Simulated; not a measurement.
## Charge state 0 of Cu_Al in AlN (F-43m)

How does the lattice of AlN (F-43m) respond to Cu_Al at charge 0, and which states lie at the filling edge? The model is a cell of 54 host atoms with 1 Al taken out and 1 Cu put in.

Calculated with an electronic-structure code; plane-wave PAW DFT, r2SCAN; relaxation and single points of a defect supercell.

### Step 1. Set-up

The cell holds 54 atoms: 26 Al, 27 N and 1 Cu. Its edges and angles: a = 9.269 Å, b = 9.269 Å, c = 9.269 Å, α = 60.0°, β = 60.0°, γ = 60.0°. It derives from AlN (space group F-43m). Nearest the centre at fractional (0.333, 0.667, 0.667): Cu35 at 0.00 Å, N34 at 1.89 Å, N30 at 1.89 Å, N18 at 1.89 Å, N36 at 1.89 Å, Al23 at 3.09 Å, Al31 at 3.09 Å, Al5 at 3.09 Å.

Structure file:

```xyz
54
Lattice="0.0000 6.5542 6.5542 6.5542 0.0000 6.5542 6.5542 6.5542 0.0000" Properties=species:S:1:pos:R:3 pbc="T T T"
Al    0.0000    0.0000    0.0000
N     1.0924    1.0924    1.0924
Al    2.1847    2.1847    0.0000
N     3.2771    3.2771    1.0924
Al    4.3695    4.3695    0.0000
N     5.4618    5.4618    1.0924
Al    2.1847    0.0000    2.1847
N     3.2771    1.0924    3.2771
Al    4.3695    2.1847    2.1847
N     5.4618    3.2771    3.2771
Al    6.5542    4.3695    2.1847
N     7.6466    5.4618    3.2771
Al    4.3695    0.0000    4.3695
N     5.4618    1.0924    5.4618
Al    6.5542    2.1847    4.3695
N     7.6466    3.2771    5.4618
Al    8.7389    4.3695    4.3695
N     9.8313    5.4618    5.4618
Al    0.0000    2.1847    2.1847
N     1.0924    3.2771    3.2771
Al    2.1847    4.3695    2.1847
N     3.2771    5.4618    3.2771
Al    4.3695    6.5542    2.1847
N     5.4618    7.6466    3.2771
Al    2.1847    2.1847    4.3695
N     3.2771    3.2771    5.4618
Al    4.3695    4.3695    4.3695
N     5.4618    5.4618    5.4618
Al    6.5542    6.5542    4.3695
N     7.6466    7.6466    5.4618
Al    4.3695    2.1847    6.5542
N     5.4618    3.2771    7.6466
Al    6.5542    4.3695    6.5542
N     7.6466    5.4618    7.6466
Cu    8.7389    6.5542    6.5542
N     9.8313    7.6466    7.6466
Al    0.0000    4.3695    4.3695
N     1.0924    5.4618    5.4618
Al    2.1847    6.5542    4.3695
N     3.2771    7.6466    5.4618
Al    4.3695    8.7389    4.3695
N     5.4618    9.8313    5.4618
Al    2.1847    4.3695    6.5542
N     3.2771    5.4618    7.6466
Al    4.3695    6.5542    6.5542
N     5.4618    7.6466    7.6466
Al    6.5542    8.7389    6.5542
N     7.6466    9.8313    7.6466
Al    4.3695    4.3695    8.7389
N     5.4618    5.4618    9.8313
Al    6.5542    6.5542    8.7389
N     7.6466    7.6466    9.8313
Al    8.7389    8.7389    8.7389
N     9.8313    9.8313    9.8313
```

The host's dielectric constants go in as inputs: 4.64 for the electrons alone, 8.51 with the ions, computed on the host (DFPT, PBEsol, on the r2SCAN cell), and a cell off the functional's own equilibrium shifts the ionic part.

The cell's shortest repeat is 9.3 Å.

### Step 2. Geometry, r2SCAN

Random displacements of about 0.05 Å break the site symmetry at the start, so that the relaxation can reach a distorted minimum if there is one. Forces are taken at one point at (¼, ¼, ¼).

A first try with fixed occupations did not converge (192 cycles in all, 1.7 min). This run has a Fermi–Dirac width of 0.01 eV.

q0.relax_smeared/input.yaml reads:

```yaml
crystal:
  lattice:
    - [0.0, 6.55418986, 6.55418986]
    - [6.55418986, 0.0, 6.55418986]
    - [6.55418986, 6.55418986, 0.0]
  atoms:
    - { symbol: Al, position: [0.0, 0.0, 0.0] }
    - { symbol: "N", position: [0.08333333, 0.08333333, 0.08333333] }
    - { symbol: Al, position: [0.0, 0.0, 0.33333333] }
    - { symbol: "N", position: [0.08333333, 0.08333333, 0.41666667] }
    - { symbol: Al, position: [0.0, 0.0, 0.66666667] }
    - { symbol: "N", position: [0.08333333, 0.08333333, 0.75] }
    - { symbol: Al, position: [0.0, 0.33333333, 0.0] }
    - { symbol: "N", position: [0.08333333, 0.41666667, 0.08333333] }
    - { symbol: Al, position: [0.0, 0.33333333, 0.33333333] }
    - { symbol: "N", position: [0.08333333, 0.41666667, 0.41666667] }
    - { symbol: Al, position: [0.0, 0.33333333, 0.66666667] }
    - { symbol: "N", position: [0.08333333, 0.41666667, 0.75] }
    - { symbol: Al, position: [0.0, 0.66666667, 0.0] }
    - { symbol: "N", position: [0.08333333, 0.75, 0.08333333] }
    - { symbol: Al, position: [0.0, 0.66666667, 0.33333333] }
    - { symbol: "N", position: [0.08333333, 0.75, 0.41666667] }
    - { symbol: Al, position: [0.0, 0.66666667, 0.66666667] }
    - { symbol: "N", position: [0.08333333, 0.75, 0.75] }
    - { symbol: Al, position: [0.33333333, 0.0, 0.0] }
    - { symbol: "N", position: [0.41666667, 0.08333333, 0.08333333] }
    - { symbol: Al, position: [0.33333333, 0.0, 0.33333333] }
    - { symbol: "N", position: [0.41666667, 0.08333333, 0.41666667] }
    - { symbol: Al, position: [0.33333333, 0.0, 0.66666667] }
    - { symbol: "N", position: [0.41666667, 0.08333333, 0.75] }
    - { symbol: Al, position: [0.33333333, 0.33333333, 0.0] }
    - { symbol: "N", position: [0.41666667, 0.41666667, 0.08333333] }
    - { symbol: Al, position: [0.33333333, 0.33333333, 0.33333333] }
    - { symbol: "N", position: [0.41666667, 0.41666667, 0.41666667] }
    - { symbol: Al, position: [0.33333333, 0.33333333, 0.66666667] }
    - { symbol: "N", position: [0.41666667, 0.41666667, 0.75] }
    - { symbol: Al, position: [0.33333333, 0.66666667, 0.0] }
    - { symbol: "N", position: [0.41666667, 0.75, 0.08333333] }
    - { symbol: Al, position: [0.33333333, 0.66666667, 0.33333333] }
    - { symbol: "N", position: [0.41666667, 0.75, 0.41666667] }
    - { symbol: Cu, position: [0.33333333, 0.66666667, 0.66666667] }
    - { symbol: "N", position: [0.41666667, 0.75, 0.75] }
    - { symbol: Al, position: [0.66666667, 0.0, 0.0] }
    - { symbol: "N", position: [0.75, 0.08333333, 0.08333333] }
    - { symbol: Al, position: [0.66666667, 0.0, 0.33333333] }
    - { symbol: "N", position: [0.75, 0.08333333, 0.41666667] }
    - { symbol: Al, position: [0.66666667, 0.0, 0.66666667] }
    - { symbol: "N", position: [0.75, 0.08333333, 0.75] }
    - { symbol: Al, position: [0.66666667, 0.33333333, 0.0] }
    - { symbol: "N", position: [0.75, 0.41666667, 0.08333333] }
    - { symbol: Al, position: [0.66666667, 0.33333333, 0.33333333] }
    - { symbol: "N", position: [0.75, 0.41666667, 0.41666667] }
    - { symbol: Al, position: [0.66666667, 0.33333333, 0.66666667] }
    - { symbol: "N", position: [0.75, 0.41666667, 0.75] }
    - { symbol: Al, position: [0.66666667, 0.66666667, 0.0] }
    - { symbol: "N", position: [0.75, 0.75, 0.08333333] }
    - { symbol: Al, position: [0.66666667, 0.66666667, 0.33333333] }
    - { symbol: "N", position: [0.75, 0.75, 0.41666667] }
    - { symbol: Al, position: [0.66666667, 0.66666667, 0.66666667] }
    - { symbol: "N", position: [0.75, 0.75, 0.75] }
  host:
    repeats: [3, 3, 3]
    atoms:
      - { symbol: Al, position: [0.0, 0.0, 0.0] }
      - { symbol: "N", position: [0.25, 0.25, 0.25] }
basis:
  ecutwfc: 500
  xc_grid: 2
hamiltonian:
  xc: r2scan
  pseudopotentials: { kind: paw, paw: { folder: soft_1 } }
kpoints:
  mp_grid: { grid: [1, 1, 1], shift: [0.25, 0.25, 0.25] }
scf:
  occupations: { method: fermi_dirac, width: 0.01 }
  max_iter: 60
output:
  forces: true
  charged_corrections:
    epsilon: 4.64
    static_epsilon: 8.51
    defect_position: [0.333333, 0.666667, 0.666667]
relax:
  f_tol: 0.02
  max_steps: 80
  random_displacement: { amplitude: 0.05, seed: 8991 }
checkpoint:
  write: "../q0.relax_smeared.run"
  compress: false
  write_wavefunctions: true
  write_every: 100000
```

The run is started by

```console
$ dft run input.yaml --threads 4 --pin off --max-ram 7536MiB --backend cpu --events-out ev --progress --plain --runs-dir out
```

Numbers of over 12 decimals in the logs are rounded to 6 here.

Log:

```text
[... repeated set-up lines and file paths are left out, and long positions are rounded to six places ...]
Engine: dft, aarch64-unknown-linux-gnu
Pseudopotentials: kind: paw
Pseudopotential: Al, paw, valence charge 3, recommended cutoff 500 eV (meta_gga), soft_1/Al.paw
Pseudopotential: N, paw, valence charge 5, recommended cutoff 500 eV (meta_gga), soft_1/N.paw
Pseudopotential: Cu, paw, valence charge 19, recommended cutoff 500 eV (meta_gga), soft_1/Cu.paw
Functional definition: r2SCAN
  parameter k0 = 0.174
  parameter k1 = 0.065
  parameter a1 = 4.9479
  exchange = r2scan_x(k0 = k0, k1 = k1, a1 = a1)
  correlation = r2scan_c
Crystal: 54 atoms, lattice volume = 563.102 Å³
Basis set: ecut = 500 eV, 14331 PW (Γ), exchange–correlation on 144×144×144 points (8 copies of the dense FFT grid, shifted against one another)
Bands: 170, of which v1, the nominal top of the filled ones, is band 116 counted from 1 (115 counted from 0)
Symmetry: 1 space group operations
k-points: 1
Non-local potential: Al, projectors of the file, l = 0: 2, l = 1: 2, l = 2: 1
Non-local potential: N, projectors of the file, l = 0: 2, l = 1: 2, l = 2: 1
Non-local potential: Cu, projectors of the file, l = 0: 3, l = 1: 2, l = 2: 3, l = 3: 1
PAW form: soft (Blöchl's): semilocal exchange-correlation on the pseudo side does not see the compensation charge
PAW frozen core: Al, regenerated for the run's functional (the file was generated under x = pbe(κ = 0.804, μ = 0.219515), c = pbe(β = 0.066725))
PAW frozen core: N, regenerated for the run's functional (the file was generated under x = pbe(κ = 0.804, μ = 0.219515), c = pbe(β = 0.066725))
PAW frozen core: Cu, regenerated for the run's functional (the file was generated under x = pbe(κ = 0.804, μ = 0.219515), c = pbe(β = 0.066725))
PAW one-centre angular grid: Al, 302 points (default); XC on 160 Gauss nodes
PAW one-centre angular grid: N, 302 points (default); XC on 160 Gauss nodes
PAW one-centre angular grid: Cu, 590 points (default); XC on 160 Gauss nodes
Initial density: superposition of atomic densities (chi_scale 0.1, normalization cell, long waves kept (reshape's long-wave potential 0.24 eV rms))
Initial wavefunctions: pseudopotential atomic-orbital guess
Functional: x = r2scan, c = r2scan; τ floored in thin density (d = 2e-4 eV/Å³)
SCF iter   1: F=—  HF=-31174.857191 eV  |F-HF|=—  |Δ(HF+E_count)|=         —  Δρ=1.35e-1  dr2=1.26e2  dr2_τ=1.42e1  ethr=3.10e-3  ⟨swp⟩=6.0  Hψ=723  notcnv=0  defer=25
preconditioner: auto → Resta (q_TF=auto, 2.353 Å⁻¹)  ε∞=3.5  [insulator: Δε(μ)=0.099 eV  Ē_g=14.921 eV  σ=0.010 eV  W_gap=0.99  n_scr=136 (ndim 8)  ℏωp=23.4 eV  f_vac=0.000  D(μ)=2.83/eV (n_scr^D=8)  ε∞_Penn≈3.5]
SCF iter   2: F=—  HF=-31146.113260 eV  |F-HF|=—  |Δ(HF+E_count)|=    2.87e1  Δρ=6.08e-2  dr2=1.52e1  dr2_τ=2.75e0  ethr=3.10e-3  ⟨swp⟩=4.0  Hψ=437  notcnv=0  defer=49
SCF iter   3: F=—  HF=-31150.010728 eV  |F-HF|=—  |Δ(HF+E_count)|=    3.90e0  Δρ=5.99e-2  dr2=1.59e1  dr2_τ=7.64e-1  ethr=3.10e-3  ⟨swp⟩=2.0  Hψ=317  notcnv=0  defer=49
SCF iter   4: F=—  HF=-31148.122356 eV  |F-HF|=—  |Δ(HF+E_count)|=    1.89e0  Δρ=3.32e-2  dr2=3.90e0  dr2_τ=1.22e-1  ethr=3.10e-3  ⟨swp⟩=4.0  Hψ=319  notcnv=0  defer=49
SCF iter   5: F=—  HF=-31148.531933 eV  |F-HF|=—  |Δ(HF+E_count)|=   4.10e-1  Δρ=2.72e-2  dr2=4.22e0  dr2_τ=2.00e-1  ethr=1.68e-3  ⟨swp⟩=2.0  Hψ=317  notcnv=0  defer=49
SCF iter   6: F=—  HF=-31148.022555 eV  |F-HF|=—  |Δ(HF+E_count)|=   5.09e-1  Δρ=6.52e-3  dr2=2.08e-1  dr2_τ=3.21e-2  ethr=1.68e-3  ⟨swp⟩=2.0  Hψ=202  notcnv=0  defer=49
SCF iter   7: F=—  HF=-31148.040112 eV  |F-HF|=—  |Δ(HF+E_count)|=   1.76e-2  Δρ=1.23e-2  dr2=5.16e-1  dr2_τ=2.59e-2  ethr=8.95e-5  ⟨swp⟩=2.0  Hψ=129  notcnv=0  defer=49
SCF iter   8: F=—  HF=-31148.020071 eV  |F-HF|=—  |Δ(HF+E_count)|=   2.00e-2  Δρ=2.63e-3  dr2=2.40e-2  dr2_τ=1.32e-3  ethr=8.95e-5  ⟨swp⟩=1.0  Hψ=121  notcnv=0  defer=49
SCF iter   9: F=—  HF=-31148.023454 eV  |F-HF|=—  |Δ(HF+E_count)|=   3.38e-3  Δρ=5.35e-3  dr2=1.18e-1  dr2_τ=4.53e-3  ethr=1.03e-5  ⟨swp⟩=2.0  Hψ=128  notcnv=0  defer=49  recentre
SCF iter  10: F=—  HF=-31148.029716 eV  |F-HF|=—  |Δ(HF+E_count)|=   6.26e-3  Δρ=8.80e-3  dr2=3.24e-1  dr2_τ=1.09e-2  ethr=1.03e-5  ⟨swp⟩=2.0  Hψ=173  notcnv=0  defer=49
SCF iter  11: F=—  HF=-31148.022122 eV  |F-HF|=—  |Δ(HF+E_count)|=   7.59e-3  Δρ=2.88e-3  dr2=3.40e-2  dr2_τ=1.32e-3  ethr=1.03e-5  ⟨swp⟩=2.0  Hψ=128  notcnv=0  defer=49
SCF iter  12: F=—  HF=-31148.021616 eV  |F-HF|=—  |Δ(HF+E_count)|=   5.05e-4  Δρ=1.07e-3  dr2=4.75e-3  dr2_τ=6.90e-5  ethr=1.03e-5  ⟨swp⟩=2.0  Hψ=124  notcnv=0  defer=49
SCF iter  13: F=—  HF=-31148.021251 eV  |F-HF|=—  |Δ(HF+E_count)|=   3.65e-4  Δρ=8.38e-5  dr2=3.30e-5  dr2_τ=2.03e-6  ethr=2.05e-6  ⟨swp⟩=1.0  Hψ=170  notcnv=0  defer=49
SCF iter  14: F=—  HF=-31148.021254 eV  |F-HF|=—  |Δ(HF+E_count)|=   2.84e-6  Δρ=1.44e-4  dr2=8.25e-5  dr2_τ=3.08e-6  ethr=4.31e-9  ⟨swp⟩=4.0  Hψ=454  notcnv=0
SCF iter  15: F=—  HF=-31148.021250 eV  |F-HF|=—  |Δ(HF+E_count)|=   3.93e-6  Δρ=5.77e-5  dr2=1.21e-5  dr2_τ=3.35e-7  ethr=1.42e-8  ⟨swp⟩=2.0  Hψ=238  notcnv=0  defer=49
SCF iter  16: F=-31148.021249 eV  HF=-31148.021250 eV  |F-HF|=1.56e-6  |Δ(HF+E_count)|=   2.20e-7  Δρ=2.17e-5  dr2=2.28e-6  dr2_τ=1.45e-7  ethr=4.31e-9  ⟨swp⟩=3.0  Hψ=408  notcnv=0
SCF 1 converged in 16 iterations: F = -31148.021249 eV  dr2 = 2.28e-6
  greatest PAW one-centre occupation: 1.001 electrons in one spin orbital (limit 2), on the Cu atom at site 34 (counted from 0), in its partial waves of l = 0
relax step   1: F+E_penalty+E_count = -31148.02124891 eV  Δ(F+E_penalty+E_count) = +0.000e0 eV  max|allowed force component| = 1.965e0 eV/Å  Δτ_max = 0.0000 Å  (16 SCF iters, dr2 threshold 1.00e-5 eV, accepted)
[... the SCF cycles and remarks between the steps are left out from here to the last step ...]
relax step   2: F+E_penalty+E_count = -31149.23678805 eV  Δ(F+E_penalty+E_count) = -1.216e0 eV  max|allowed force component| = 1.013e0 eV/Å  Δτ_max = 0.0644 Å  (12 SCF iters, dr2 threshold 1.00e-4 eV, accepted)
relax step   3: F+E_penalty+E_count = -31149.60288659 eV  Δ(F+E_penalty+E_count) = -3.661e-1 eV  max|allowed force component| = 1.085e0 eV/Å  Δτ_max = 0.2000 Å  (15 SCF iters, dr2 threshold 6.42e-5 eV, accepted)
relax step   4: F+E_penalty+E_count = -31149.71837099 eV  Δ(F+E_penalty+E_count) = -1.155e-1 eV  max|allowed force component| = 2.003e-1 eV/Å  Δτ_max = 0.1798 Å  (15 SCF iters, dr2 threshold 1.00e-4 eV, accepted)
[...]
relax step  14: F+E_penalty+E_count = -31149.72062268 eV  Δ(F+E_penalty+E_count) = +1.438e-2 eV  max|allowed force component| = 2.596e-1 eV/Å  Δτ_max = 0.0282 Å  (16 SCF iters, rejected (line search))
relax step  15: F+E_penalty+E_count = -31149.73546929 eV  Δ(F+E_penalty+E_count) = -4.688e-4 eV  max|allowed force component| = 2.256e-2 eV/Å  Δτ_max = 0.0057 Å  (16 SCF iters, accepted)
relax step  16: F+E_penalty+E_count = -31149.73576227 eV  Δ(F+E_penalty+E_count) = -2.930e-4 eV  max|allowed force component| = 3.104e-2 eV/Å  Δτ_max = 0.0147 Å  (14 SCF iters, accepted)
relax step  17: F+E_penalty+E_count = -31149.73415563 eV  Δ(F+E_penalty+E_count) = +1.607e-3 eV  max|allowed force component| = 1.073e-1 eV/Å  Δτ_max = 0.0105 Å  (11 SCF iters, dr2 threshold 7.31e-7 eV, rejected (line search))
relax step  18: F+E_penalty+E_count = -31149.73601885 eV  Δ(F+E_penalty+E_count) = -2.566e-4 eV  max|allowed force component| = 5.885e-3 eV/Å  Δτ_max = 0.0047 Å  (12 SCF iters, accepted)
SCF iter   1: F=—  HF=-31149.736555 eV  |F-HF|=—  |Δ(HF+E_count)|=         —  Δρ=1.38e-3  dr2=6.47e-3  dr2_τ=6.56e-4  ethr=2.41e-5  ⟨swp⟩=4.0  Hψ=281  notcnv=0  defer=49
SCF iter   2: F=—  HF=-31149.739821 eV  |F-HF|=—  |Δ(HF+E_count)|=   3.27e-3  Δρ=5.33e-3  dr2=1.16e-1  dr2_τ=5.59e-3  ethr=2.79e-6  ⟨swp⟩=1.0  Hψ=196  notcnv=0  defer=49  recentre
SCF iter   3: F=—  HF=-31149.736353 eV  |F-HF|=—  |Δ(HF+E_count)|=   3.47e-3  Δρ=7.15e-4  dr2=2.51e-3  dr2_τ=1.24e-4  ethr=2.79e-6  ⟨swp⟩=2.0  Hψ=170  notcnv=0  defer=49
SCF iter   4: F=—  HF=-31149.736328 eV  |F-HF|=—  |Δ(HF+E_count)|=   2.54e-5  Δρ=4.49e-4  dr2=8.96e-4  dr2_τ=5.87e-5  ethr=1.08e-6  ⟨swp⟩=1.0  Hψ=121  notcnv=0  defer=49
SCF iter   5: F=—  HF=-31149.736286 eV  |F-HF|=—  |Δ(HF+E_count)|=   4.22e-5  Δρ=1.74e-4  dr2=1.47e-4  dr2_τ=1.50e-6  ethr=3.86e-7  ⟨swp⟩=1.0  Hψ=121  notcnv=0  defer=49
SCF iter   6: F=—  HF=-31149.736285 eV  |F-HF|=—  |Δ(HF+E_count)|=   1.07e-6  Δρ=1.55e-4  dr2=1.11e-4  dr2_τ=3.36e-6  ethr=6.33e-8  ⟨swp⟩=2.0  Hψ=169  notcnv=0  defer=49
SCF iter   7: F=—  HF=-31149.736285 eV  |F-HF|=—  |Δ(HF+E_count)|=   3.94e-7  Δρ=1.29e-4  dr2=8.26e-5  dr2_τ=1.51e-6  ethr=4.78e-8  ⟨swp⟩=2.0  Hψ=169  notcnv=0  defer=49
SCF iter   8: F=—  HF=-31149.736052 eV  |F-HF|=—  |Δ(HF+E_count)|=   2.33e-4  Δρ=3.60e-5  dr2=7.01e-6  dr2_τ=9.43e-8  ethr=3.56e-8  ⟨swp⟩=1.0  Hψ=121  notcnv=0  defer=49
SCF iter   9: F=—  HF=-31149.736052 eV  |F-HF|=—  |Δ(HF+E_count)|=   2.79e-7  Δρ=8.28e-6  dr2=5.65e-7  dr2_τ=1.54e-8  ethr=3.02e-9  ⟨swp⟩=1.0  Hψ=121  notcnv=0  defer=49
SCF iter  10: F=—  HF=-31149.736052 eV  |F-HF|=—  |Δ(HF+E_count)|=   6.20e-8  Δρ=5.32e-6  dr2=2.19e-7  dr2_τ=7.36e-9  ethr=2.44e-10  ⟨swp⟩=2.0  Hψ=122  notcnv=0  defer=49
SCF iter  11: F=—  HF=-31149.736052 eV  |F-HF|=—  |Δ(HF+E_count)|=   2.25e-8  Δρ=4.70e-6  dr2=1.19e-7  dr2_τ=4.34e-9  ethr=4.31e-11  ⟨swp⟩=3.0  Hψ=408  notcnv=0
SCF iter  12: F=—  HF=-31149.736052 eV  |F-HF|=—  |Δ(HF+E_count)|=   3.84e-8  Δρ=1.95e-5  dr2=1.68e-6  dr2_τ=6.91e-8  ethr=4.31e-11  ⟨swp⟩=3.0  Hψ=408  notcnv=0  recentre
SCF iter  13: F=-31149.736052 eV  HF=-31149.736052 eV  |F-HF|=3.25e-9  |Δ(HF+E_count)|=   4.68e-8  Δρ=1.02e-6  dr2=5.54e-9  dr2_τ=1.73e-10  ethr=4.31e-11  ⟨swp⟩=2.0  Hψ=412  notcnv=0
SCF 19 converged in 13 iterations: F = -31149.736052 eV  dr2 = 5.54e-9
relax step  19: F+E_penalty+E_count = -31149.73605196 eV  Δ(F+E_penalty+E_count) = -3.312e-5 eV  max|allowed force component| = 4.868e-3 eV/Å  Δτ_max = 0.0019 Å  (13 SCF iters, accepted)
NSCF: frozen V_eff on 1 k-points
the band table was solved once a step of the walk had ended and its energy, with any forces and stress, was formed, with the checks that follow a solve (866 applications of the Hamiltonian). They found nothing against the state; [...]
iter 1 solved again at ethr=2.42e-12 eV; its pass at ethr=3.10e-3 eV (dr2=5.60e-9 eV) is discarded
SCF iter   1: F=—  HF=-31149.736052 eV  |F-HF|=—  |Δ(HF+E_count)|=         —  Δρ=1.02e-6  dr2=5.53e-9  dr2_τ=1.73e-10  ethr=2.42e-12  ⟨swp⟩=1.0  Hψ=474  notcnv=0
SCF iter   2: F=-31149.736052 eV  HF=-31149.736052 eV  |F-HF|=8.28e-8  |Δ(HF+E_count)|=   2.15e-9  Δρ=4.41e-6  dr2=9.84e-8  dr2_τ=4.23e-9  ethr=2.38e-12  ⟨swp⟩=2.0  Hψ=291  notcnv=0
SCF 20 converged in 2 iterations: F = -31149.736052 eV  dr2 = 9.84e-8
NSCF: frozen V_eff on 1 k-points
the band table was solved once a step of the walk had ended and its energy, with any forces and stress, was formed, with the checks that follow a solve (669 applications of the Hamiltonian). They found nothing against the state; [...]
SCF converged after 2 iterations
Free energy (F): -31149.736052 eV
Harris-Foulkes:  -31149.736052 eV  (|F-HF|=8.28e-8)
Internal energy: -31149.710241 eV  (E = F + TS)
E sigma→0 (E₀):  -31149.723147 eV
Entropy (-TS):   -0.025811 eV (-0.478 meV/atom)
Fermi energy:    7.792004 eV
--- Per-component energies (eV) ---
  E_band       = -219.541629
  E_kinetic    = 4493.059341
  E_local      = -13111.680400  (includes V_loc(G=0)·N_el)
  E_nonlocal   = 2058.647086
  E_hartree    = 5416.828677
  E_xc         = -2623.528102
  E_vxc        = -3236.535901  (∫ρ·V_xc dr)
  E_paw        = -17682.828273  (= ΣΔE_a)
  E_vpaw       = -1430.498404  (= ΣTr[D̂ρ^β])
  E_aug_tail   = 0.000239  (compensation charges beyond the density's cutoff)
  E_vtau       = 173.809192  (kinetic-family band-sum trace: ∫τ·v_τ [+ j·A + Jᵃ·Aᵃ] dr)
  E_ewald      = -9697.546643
  E_core_change = -2.662167  (= ΣΔE_core)
  E_smearing   = -0.025811  (= −TS)
  E_closure    = -0.000000  (closes the sum)
  Σ components = -31149.736052   (vs F -31149.736052, Δ=0.00e0)
--- Forces (eV/Å), atoms counted from 1 ---
  atom   1  Al     0.00005304     0.00117849    -0.00056439
  atom   2  N     -0.00043291    -0.00036946    -0.00053334
  [... 2 atoms left out ...]
  atom   5  Al    -0.00303557    -0.00114312     0.00001413
  [... 7 atoms left out ...]
  atom  13  Al    -0.00012511    -0.00177421    -0.00053369
  [... 4 atoms left out ...]
  atom  18  N     -0.00138433    -0.00080379    -0.00104379
  [... 4 atoms left out ...]
  atom  23  Al    -0.00100072     0.00172047     0.00100896
  [... 6 atoms left out ...]
  atom  30  N     -0.00000054    -0.00102974     0.00030895
  atom  31  Al     0.00279056     0.00138266     0.00467563
  [... 2 atoms left out ...]
  atom  34  N     -0.00119013    -0.00168059     0.00092869
  atom  35  Cu     0.00148746     0.00062842    -0.00028252
  atom  36  N     -0.00089900    -0.00110255     0.00020230
  [... 16 atoms left out ...]
  atom  53  Al     0.00181705    -0.00138441     0.00267695
  [... 1 atom left out ...]
  max |Σ_I F_I| component: 7.66e-3 eV/Å
--- Band table (eV) ---
  k-point 0: bands = ["-108.5937", "-64.5754", "-64.5040", "-64.1162", [... 162 left out ...] "18.0564", "18.0667", "18.1717", "18.8274"]
--- Relaxed structure (19 steps of the walk, 14 accepted, 0 SCFs on fresh bases) ---
  F+E_penalty+E_count = -31149.73605196 eV   max|allowed force component| = 4.868e-3 eV/Å
  atoms:
    - { symbol: Al, position: [0.000897, -8.547148233740195e-6, -0.001396] }
    - { symbol: N, position: [0.083661, 0.083993, 0.082587] }
    [... 2 atoms left out ...]
    - { symbol: Al, position: [0.001097, 0.001580, 0.663966] }
    [... 7 atoms left out ...]
    - { symbol: Al, position: [0.001133, 0.665365, 0.000130] }
    [... 4 atoms left out ...]
    - { symbol: N, position: [0.070700, 0.752076, 0.750622] }
    [... 4 atoms left out ...]
    - { symbol: Al, position: [0.335286, -0.000267, 0.665462] }
    [... 6 atoms left out ...]
    - { symbol: N, position: [0.418232, 0.406379, 0.755563] }
    - { symbol: Al, position: [0.335298, 0.666848, -0.001689] }
    [... 2 atoms left out ...]
    - { symbol: N, position: [0.418205, 0.756988, 0.404987] }
    - { symbol: Cu, position: [0.331397, 0.670419, 0.668972] }
    - { symbol: N, position: [0.425384, 0.753670, 0.752261] }
    [... 16 atoms left out ...]
    - { symbol: Al, position: [0.668578, 0.667208, 0.665820] }
    [... 1 atom left out ...]
```

Elapsed: 3.1 min, on 4 threads of Arm Neoverse V2, shared host; peak memory 1.2 GiB; 12 min of CPU time.

(Continued in part 2 of 2.)

[Logs are printed without paths, hosts, clocks, repeated set-up lines and the standing remarks that a program may print on its own settings, such as how far it seeks lower states.]

[Hosts, paths, dates, database ids (printed as entryN), source tags and the programs' standing remarks are cut or masked in the printed files.]

[A defect's name tells the site on which it was built; relaxed atoms can leave that site.]

[For some hosts the program warned that the k-mesh of the response run may be too coarse for force constants and the static dielectric constant; such warnings are not shown here.]
